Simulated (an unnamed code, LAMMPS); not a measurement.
# Ga2O3 with crystalline order left by the classical run (95 atoms): cheaper and dearer calculations compared

One fixed geometry of Ga2O3 with crystalline order left by the classical run (95 atoms) is solved on a ladder of settings. A setting counts as converged where the r.m.s. difference of forces stays under 1 % of the r.m.s. force.

Main program and level: unnamed code; Kohn-Sham DFT, PBE, PAW (set soft_2), plane waves.

**What experiment says.** The optical band gap of a magnetron-sputtered, nitrogen-annealed Ga2O3 film, amorphous by X-ray diffraction but with some nanocrystallites and oxygen deficiency, was obtained from its UV-visible transmittance (“Ultra‐High Performance Amorphous Ga2O3 Photodetector Arrays for Solar‐Blind Imaging”, 2021, PMC8529488): optical gap 4.98 eV.

### 1. The structure

The cell holds 95 atoms: 38 Ga and 57 O. Cell: a = 10.645 Å, b = 10.645 Å, c = 10.645 Å, α = 90.0°, β = 90.0°, γ = 90.0°. 95 atoms (38 Fe, 57 O) placed at random at 4.21 g/cm³, melted at 5000 K for 10 ps at fixed volume with the Morse and Coulomb pair potential with partial charges (Pedone, Malavasi, Menziani, Cormack and Segre, J. Phys. Chem. B 110, 11780 (2006)). Quenched from 5000 K to 300 K at 50 K/ps and fixed volume, held 5 ps, then minimised at fixed cell. Then Fe was replaced by Ga and the cell scaled by 1.003 (the potential has no terms for the new elements, so the cell is a start for a DFT relaxation).

Limits known from the start: The quench rate of 50 K/ps is many orders above laboratory rates, so the cell is likely richer in defects and strain than a real sample. The starting topology of bonds comes from the classical model, and needn't be the one that DFT or experiment would give. Only the Γ point is sampled, in a cell whose shortest periodic width is 11 Å.

### 2. How the cell was made

A classical potential supplies the starting structure, since it reaches far longer times than DFT.

This step: classical MD, Morse and Coulomb pair potential with partial charges (Pedone, Malavasi, Menziani, Cormack and Segre, J. Phys. Chem. B 110, 11780 (2006)) (LAMMPS 22 Jul 2025 - Update 4).

Contents of in.lmp:

```
# melt-quench of Fe38O57
units metal
atom_style charge
boundary p p p
region box block 0 10.6135 0 10.6135 0 10.6135
create_box 2 box
mass 1 55.8450   # Fe
mass 2 15.9990   # O
create_atoms 1 random 38 141354 NULL overlap 1.5 maxtry 2000
create_atoms 2 random 57 141361 NULL overlap 1.5 maxtry 2000
pair_style hybrid/overlay pedone 5.5 coul/long 8.0
pair_coeff * * coul/long
pair_coeff 1 2 pedone 0.418981 1.620376 2.382183 2   # Fe-O
pair_coeff 2 2 pedone 0.042395 1.379316 3.618701 22   # O-O
set type 1 charge 1.8
set type 2 charge -1.2
kspace_style pppm 1.0e-4
neigh_modify delay 0 every 1 check yes
thermo_style custom step time temp pe press density
thermo_modify norm yes
timestep 0.002
thermo 100
min_style cg
minimize 1e-4 1e-4 200 2000
reset_timestep 0
velocity all create 5000 141355 mom yes dist gaussian
fix lim all nve/limit 0.05
fix lan all langevin 5000 5000 0.2 141356 zero yes
thermo 500
run 1000 post no
unfix lim
unfix lan
thermo 833
fix md all nvt temp 5000 5000 0.2
run 5000 post no
unfix md
thermo 4700
fix md all nvt temp 5000 300 0.2
run 47000 post no
unfix md
thermo 1250
fix md all nvt temp 300 300 0.2
run 2500 post no
unfix md
thermo 100
min_style cg
minimize 0 1e-3 2000 20000
write_dump all custom glass.dump id type xs ys zs modify sort id
```

Started as:

```bash
$ lmp -in in.lmp -log none -nocite
```

Numbers of over 12 decimals in the logs are rounded to 6 here.

Output:

```text
LAMMPS (22 Jul 2025 - Update 4)
Created orthogonal box = (0 0 0) to (10.6135 10.6135 10.6135)
Created 38 atoms
Created 57 atoms
PPPM initialization ...
  G vector (1/distance) = 0.38485928
  grid = 12 12 12
  estimated relative force accuracy = 4.6502044e-05
   Step          Time           Temp          PotEng         Press         Density
         0   0              0             -0.89698953     714916.92      4.2140176
        75   0.15           0             -13.035509     -105997.37      4.2140176
Minimization stats:
  Stopping criterion = energy tolerance
  Energy initial, next-to-last, final =
    -0.896989526237621  -13.0343452315683  -13.0355093144771
  Force two-norm initial, final = 279.76954 2.0763387
  Iterations, force evaluations = 75 85
   Step          Time           Temp          PotEng         Press         Density
[... 12 lines left out ...]
[... 1 line left out ...]
   Step          Time           Temp          PotEng         Press         Density
[... 12 lines left out ...]
   Step          Time           Temp          PotEng         Press         Density
[... 2 lines left out ...]
     55000   110            321.23052     -13.144269     -164850.46      4.2140176
     55500   111            317.10602     -13.140403     -161240.14      4.2140176
   Step          Time           Temp          PotEng         Press         Density
     55500   111            317.10602     -13.140403     -161240.14      4.2140176
     55519   111.038        317.10602     -13.178762     -165482.42      4.2140176
Minimization stats:
  Stopping criterion = linesearch alpha is zero
  Energy initial, next-to-last, final =
     -13.1404029100303  -13.1787618647408  -13.1787618647408
  Force two-norm initial, final = 9.584457 0.11920214
  Iterations, force evaluations = 19 65
```

### 3. Plane-wave single point

This run is the reference for what follows, at a cutoff of 420 eV.

Contents of input.yaml:

```yaml
crystal:
  lattice:
    - [10.64534, 0.0, 0.0]
    - [0.0, 10.64534, 0.0]
    - [0.0, 0.0, 10.64534]
  atoms:
    - { symbol: Ga, position: [0.20468, 0.78916, 0.98276] }
    - { symbol: Ga, position: [0.58198, 0.37249, 0.61952] }
    - { symbol: Ga, position: [0.50442, 0.36775, 0.91258] }
    - { symbol: Ga, position: [0.24064, 0.03585, 0.47674] }
    - { symbol: Ga, position: [0.56008, 0.86891, 0.54284] }
    - { symbol: Ga, position: [0.43665, 0.11472, 0.06859] }
    - { symbol: Ga, position: [0.49225, 0.86449, 0.92134] }
    - { symbol: Ga, position: [0.25717, 0.53795, 0.83314] }
    - { symbol: Ga, position: [0.32421, 0.58613, 0.54187] }
    - { symbol: Ga, position: [0.82124, 0.30108, 0.40623] }
    - { symbol: Ga, position: [0.60288, 0.61228, 0.37766] }
    - { symbol: Ga, position: [0.14045, 0.28146, 0.26364] }
    - { symbol: Ga, position: [0.073, 0.75946, 0.40053] }
    - { symbol: Ga, position: [0.02263, 0.8993, 0.68335] }
    - { symbol: Ga, position: [0.21608, 0.2921, 0.97733] }
    - { symbol: Ga, position: [0.80799, 0.65374, 0.59037] }
    - { symbol: Ga, position: [0.7887, 0.81786, 0.8576] }
    - { symbol: Ga, position: [0.88377, 0.55639, 0.30198] }
    - { symbol: Ga, position: [0.27593, 0.28675, 0.6633] }
    - { symbol: Ga, position: [0.77907, 0.08448, 0.57626] }
    - { symbol: Ga, position: [0.51668, 0.11273, 0.75082] }
    - { symbol: Ga, position: [0.16088, 0.02613, 0.13902] }
    - { symbol: Ga, position: [0.90952, 0.31223, 0.12975] }
    - { symbol: Ga, position: [0.54259, 0.62542, 0.75993] }
    - { symbol: Ga, position: [0.87769, 0.04425, 0.29489] }
    - { symbol: Ga, position: [0.71978, 0.08613, 0.03562] }
    - { symbol: Ga, position: [0.91935, 0.80212, 0.14798] }
    - { symbol: Ga, position: [0.62314, 0.35853, 0.21198] }
    - { symbol: Ga, position: [0.63234, 0.86608, 0.23496] }
    - { symbol: Ga, position: [0.33817, 0.79954, 0.29285] }
    - { symbol: Ga, position: [0.52722, 0.10009, 0.3796] }
    - { symbol: Ga, position: [0.16543, 0.54476, 0.14032] }
    - { symbol: Ga, position: [0.94471, 0.10601, 0.878] }
    - { symbol: Ga, position: [0.25276, 0.04564, 0.83741] }
    - { symbol: Ga, position: [0.44087, 0.6092, 0.06266] }
    - { symbol: Ga, position: [0.36254, 0.35838, 0.39683] }
    - { symbol: Ga, position: [0.70078, 0.61377, 0.07858] }
    - { symbol: Ga, position: [0.29493, 0.8126, 0.69205] }
    - { symbol: O, position: [0.79479, 0.46143, 0.13675] }
    - { symbol: O, position: [0.14207, 0.88403, 0.54949] }
    - { symbol: O, position: [0.22672, 0.64537, 0.68894] }
    - { symbol: O, position: [0.89837, 0.13458, 0.44568] }
    - { symbol: O, position: [0.44282, 0.7333, 0.61732] }
    - { symbol: O, position: [0.43117, 0.47782, 0.74706] }
    - { symbol: O, position: [0.7547, 0.69997, 0.24485] }
    - { symbol: O, position: [0.22035, 0.1102, 0.66302] }
    - { symbol: O, position: [0.26124, 0.41561, 0.54041] }
    - { symbol: O, position: [0.77504, 0.962, 0.16428] }
    - { symbol: O, position: [0.47995, 0.50351, 0.46908] }
    - { symbol: O, position: [0.25335, 0.43243, 0.26463] }
    - { symbol: O, position: [0.07134, 0.87929, 0.07292] }
    - { symbol: O, position: [0.11491, 0.1235, 0.92842] }
    - { symbol: O, position: [0.50699, 0.77267, 0.33432] }
    - { symbol: O, position: [0.37068, 0.19017, 0.88139] }
    - { symbol: O, position: [0.15351, 0.61609, 0.96511] }
    - { symbol: O, position: [0.51301, 0.02179, 0.2091] }
    - { symbol: O, position: [0.56792, 0.03063, 0.9504] }
    - { symbol: O, position: [0.58248, 0.54239, 0.9468] }
    - { symbol: O, position: [0.34824, 0.45059, 0.99673] }
    - { symbol: O, position: [0.96197, 0.88094, 0.31879] }
    - { symbol: O, position: [0.82986, 0.97537, 0.91811] }
    - { symbol: O, position: [0.85131, 0.20809, 0.9954] }
    - { symbol: O, position: [0.44282, 0.23795, 0.60184] }
    - { symbol: O, position: [0.56025, 0.7723, 0.07501] }
    - { symbol: O, position: [0.96734, 0.37469, 0.31189] }
    - { symbol: O, position: [0.7044, 0.25542, 0.53804] }
    - { symbol: O, position: [0.55128, 0.53259, 0.19853] }
    - { symbol: O, position: [0.55577, 0.26729, 0.06488] }
    - { symbol: O, position: [0.73696, 0.47143, 0.38456] }
    - { symbol: O, position: [0.62235, 0.77783, 0.81501] }
    - { symbol: O, position: [0.24708, 0.69393, 0.4111] }
    - { symbol: O, position: [0.88475, 0.78166, 0.70506] }
    - { symbol: O, position: [0.92518, 0.0503, 0.70094] }
    - { symbol: O, position: [0.678, 0.99656, 0.4076] }
    - { symbol: O, position: [0.59779, 0.27501, 0.79017] }
    - { symbol: O, position: [0.67966, 0.73719, 0.5068] }
    - { symbol: O, position: [0.41956, 0.98194, 0.47914] }
    - { symbol: O, position: [0.27223, 0.18279, 0.12338] }
    [... 11 atom lines left out ...]
    - { symbol: O, position: [0.24217, 0.19826, 0.39373] }
    - { symbol: O, position: [0.50811, 0.27129, 0.33122] }
    - { symbol: O, position: [0.82684, 0.7232, 0.00531] }
    - { symbol: O, position: [0.02236, 0.13705, 0.20312] }
    - { symbol: O, position: [0.31711, 0.95136, 0.00938] }
    - { symbol: O, position: [0.23135, 0.94249, 0.2913] }
kpoints:
  mp_grid: { grid: [1, 1, 1] }
hamiltonian:
  xc: pbe
scf:
  occupations: { method: fermi_dirac, width: 0.05 }
output:
  forces: true
  stress: true
  populations: true
  dos:
    method: { smearing: { sigma: 0.08 } }
    de: 0.1
    projected: { site_lists: { Ga: [Ga], O: [O] } }
  eigenvalues: true
  write_density: true
  write_potential: true
  volumetric_format: npy
```

Started as:

```bash
$ dft run input.yaml --threads 4 --pin off --max-ram 8192MiB --backend cpu --events-out ev --progress --plain --runs-dir out
```

Output:

```text
Engine: dft, x86_64-unknown-linux-gnu
Pseudopotentials: kind: paw
Pseudopotential: Ga, paw, valence charge 13, recommended cutoff 420 eV (normal), Ga.paw
Pseudopotential: O, paw, valence charge 6, recommended cutoff 420 eV (normal), O.paw
[... 5 lines on functional and potentials left out ...]
Crystal: 95 atoms, lattice volume = 1206.365 Å³
Basis set: ecut = 420 eV, 23583 PW (Γ), exchange–correlation on 144×144×144 points (8 copies of the dense FFT grid, shifted against one another)
Bands: 513, of which v1, the nominal top of the filled ones, is band 418 counted from 1 (417 counted from 0)
Symmetry: 1 space group operations
Space group: P1 (ITA 1), of the structure as read, at distance tolerance 1.1e-4 Å
k-points: 1
[... 5 lines on functional and potentials left out ...]
Initial density: superposition of atomic densities (neutral atoms: chi_scale 0, normalization atom), corrected by the library's trained network
Initial wavefunctions: pseudopotential atomic-orbital guess
Functional: x = pbe(κ = 0.804, μ = 0.219515), c = pbe(β = 0.066725)
SCF iter   1: F=—  HF=-176112.000359 eV  |F-HF|=—  |Δ(HF+E_count)|=         —  Δρ=2.54e-3  dr2=9.24e-2  ethr=1.77e-3  ⟨swp⟩=5.0  Hψ=1647  notcnv=0  defer=88
preconditioner: auto → Resta (q_TF=auto, 2.567 Å⁻¹)  ε∞=4.5  [insulator: Δε(μ)=0.825 eV  Ē_g=16.473 eV  σ=0.050 eV  W_gap=1.00  n_scr=340 (ndim 8)  ℏωp=30.9 eV  f_vac=0.121  D(μ)=0.02/eV (n_scr^D=0)  ε∞_Penn≈4.5]
SCF iter   2: F=—  HF=-176111.983688 eV  |F-HF|=—  |Δ(HF+E_count)|=   1.67e-2  Δρ=1.46e-3  dr2=2.04e-2  ethr=1.11e-5  ⟨swp⟩=2.0  Hψ=1008  notcnv=0  defer=88
SCF iter   3: F=—  HF=-176111.984476 eV  |F-HF|=—  |Δ(HF+E_count)|=   7.88e-4  Δρ=6.28e-4  dr2=7.11e-3  ethr=2.44e-6  ⟨swp⟩=3.0  Hψ=798  notcnv=0  defer=88
SCF iter   4: F=—  HF=-176111.984481 eV  |F-HF|=—  |Δ(HF+E_count)|=   4.93e-6  Δρ=2.11e-4  dr2=6.20e-4  ethr=8.50e-7  ⟨swp⟩=2.0  Hψ=794  notcnv=0  defer=88
SCF iter   5: F=—  HF=-176111.984505 eV  |F-HF|=—  |Δ(HF+E_count)|=   2.40e-5  Δρ=1.33e-4  dr2=2.33e-4  ethr=7.42e-8  ⟨swp⟩=2.0  Hψ=804  notcnv=0  defer=88
SCF iter   6: F=—  HF=-176111.984509 eV  |F-HF|=—  |Δ(HF+E_count)|=   4.05e-6  Δρ=3.96e-5  dr2=2.47e-5  ethr=2.78e-8  ⟨swp⟩=2.0  Hψ=802  notcnv=0  defer=88
SCF iter   7: F=—  HF=-176111.986031 eV  |F-HF|=—  |Δ(HF+E_count)|=   1.52e-3  Δρ=2.96e-5  dr2=1.21e-5  ethr=2.96e-9  ⟨swp⟩=2.0  Hψ=828  notcnv=0  defer=88
SCF iter   8: F=—  HF=-176111.986030 eV  |F-HF|=—  |Δ(HF+E_count)|=   3.88e-7  Δρ=8.86e-6  dr2=1.45e-6  ethr=1.45e-9  ⟨swp⟩=2.0  Hψ=803  notcnv=0  defer=88
SCF iter   9: F=—  HF=-176111.986030 eV  |F-HF|=—  |Δ(HF+E_count)|=   3.33e-7  Δρ=7.47e-6  dr2=7.08e-7  ethr=1.74e-10  ⟨swp⟩=2.0  Hψ=827  notcnv=0  defer=88
SCF iter  10: F=—  HF=-176111.986030 eV  |F-HF|=—  |Δ(HF+E_count)|=   2.97e-7  Δρ=2.81e-6  dr2=1.28e-7  ethr=8.46e-11  ⟨swp⟩=2.0  Hψ=827  notcnv=0  defer=88
SCF iter  11: F=-176111.986029 eV  HF=-176111.986029 eV  |F-HF|=5.90e-8  |Δ(HF+E_count)|=   1.14e-7  Δρ=1.65e-6  dr2=3.78e-8  ethr=1.20e-11  ⟨swp⟩=17.0  Hψ=4117  notcnv=0
SCF 1 converged in 11 iterations: F = -176111.986029 eV  dr2 = 3.78e-8
  greatest PAW one-centre occupation: 0.998 electrons in one spin orbital (limit 2), on the Ga atom at site 33 (counted from 0), in its partial waves of l = 2
WARN: The input density's exchange-correlation potential varies sharply where the density is thin. Do not read a vacuum level from v_tot or v_xc, or from such a field of the output density. On a cell that repeats whose density bears no net charge and no dipole along the vacuum's axis use v_es (v_loc + v_h of the components); [...]
SCF converged after 11 iterations
Free energy (F): -176111.986029 eV
Harris-Foulkes:  -176111.986029 eV  (|F-HF|=5.90e-8)
Internal energy: -176111.985476 eV  (E = F + TS)
E sigma→0 (E₀):  -176111.985753 eV
Entropy (-TS):   -0.000553 eV (-0.006 meV/atom)
Fermi energy:    6.432310 eV
--- Per-component energies (eV) ---
  E_band       = -2962.901635
  E_kinetic    = 14238.710023
  E_local      = -110315.975957  (includes V_loc(G=0)·N_el)
  E_nonlocal   = 19168.316193
  E_hartree    = 49817.221960
  E_xc         = -6701.623999
  E_vxc        = -7416.242825  (∫ρ·V_xc dr)
  E_paw        = -84937.443210  (= ΣΔE_a)
  E_vpaw       = -18272.266782  (= ΣTr[D̂ρ^β])
  E_aug_tail   = 0.133753  (compensation charges beyond the density's cutoff)
  E_ewald      = -57381.324240
  E_smearing   = -0.000553  (= −TS)
  E_closure    = -0.000000  (closes the sum)
  Σ components = -176111.986029   (vs F -176111.986029, Δ=0.00e0)
--- Forces (eV/Å), atoms counted from 1 ---
  atom   1  Ga     0.48840764     0.04737406     0.29313393
  atom   2  Ga    -0.13600926    -0.65049170     0.87954932
  atom   3  Ga     0.08171270     0.42047451     0.12010558
  atom   4  Ga     0.67174953     0.40966402     0.14369030
  atom   5  Ga     0.02616433     0.31913544    -0.26220413
  atom   6  Ga     0.22119367    -0.03499379     0.01945457
  atom   7  Ga    -0.17409008    -0.85641340     0.38885393
  atom   8  Ga     0.66588996    -0.20026154     0.27174528
  atom   9  Ga     0.03021870    -0.08260255     0.42142673
  atom  10  Ga    -0.36017376    -0.21222369    -0.48104984
  atom  11  Ga    -0.12866297    -0.35777329    -0.18186103
  atom  12  Ga     0.13523147     0.12446582     0.23349994
  atom  13  Ga    -0.33012051    -0.06253027     0.12111560
  atom  14  Ga    -0.08562059     0.25128327     0.24578717
[...]
atom  94  O     -0.59644847    -0.06541971    -0.34585534
  atom  95  O      0.08996290    -0.10734990     0.48884018
  max |Σ_I F_I| component: 2.45e-5 eV/Å
--- Stress (GPa, compression-positive) ---
      -12.816634      -0.152582      -0.650387
       -0.152582     -15.608759       0.484742
       -0.650387       0.484742      -9.182236
  P = ⅓ Tr σ = -12.5359 GPa (-125.359 kbar)
--- Band table (eV) ---
  k-point 0: bands = ["-12.6218", "-12.4477", "-12.2549", "-12.1709", [... 497 levels ...], "15.4807", "15.5536", "15.6111", "15.6684", "15.6950", "15.7389", "15.7842", "15.8120", "15.9150", "15.9450", "15.9970", "16.0347"]
--- Löwdin populations: 95 sites ---
  site symbol       q [e]
     0     Ga     12.0012
     1     Ga     11.9982
     2     Ga     12.0041
[...]
94      O      6.6300
  spilling = 0.003067 (of n_electrons = 836.000000)
```

It took 15 s on 4 threads of AMD EPYC 9R45, shared host; peak memory 2 GiB.

The program notes that the exchange-correlation potential is rough where the density is thin.

Numbers from this run:

* free energy: -176111.9860 eV
* free energy per atom: -1853.8104 eV/atom
* SCF cycles: 11
* pressure: -12.54 GPa
* r.m.s. force component: 0.3529 eV/Å
* longest force: 1.272 eV/Å
* Fermi energy: 6.432 eV
* gap (highest filled to lowest empty level): 0.8125 eV
* spilling of the projection: 0.003067

The r.m.s. force component of 0.35 eV/Å and the pressure of -13 GPa set the scale for the differences below.

(Continued in part 2 of 3.)

[Logs are printed without paths, hosts, clocks, repeated set-up lines and the standing remarks that a program may print on its own settings, such as how far it seeks lower states.]

[Hosts, paths, dates, database ids (printed as entryN), source tags and the programs' standing remarks are cut or masked in the printed files.]
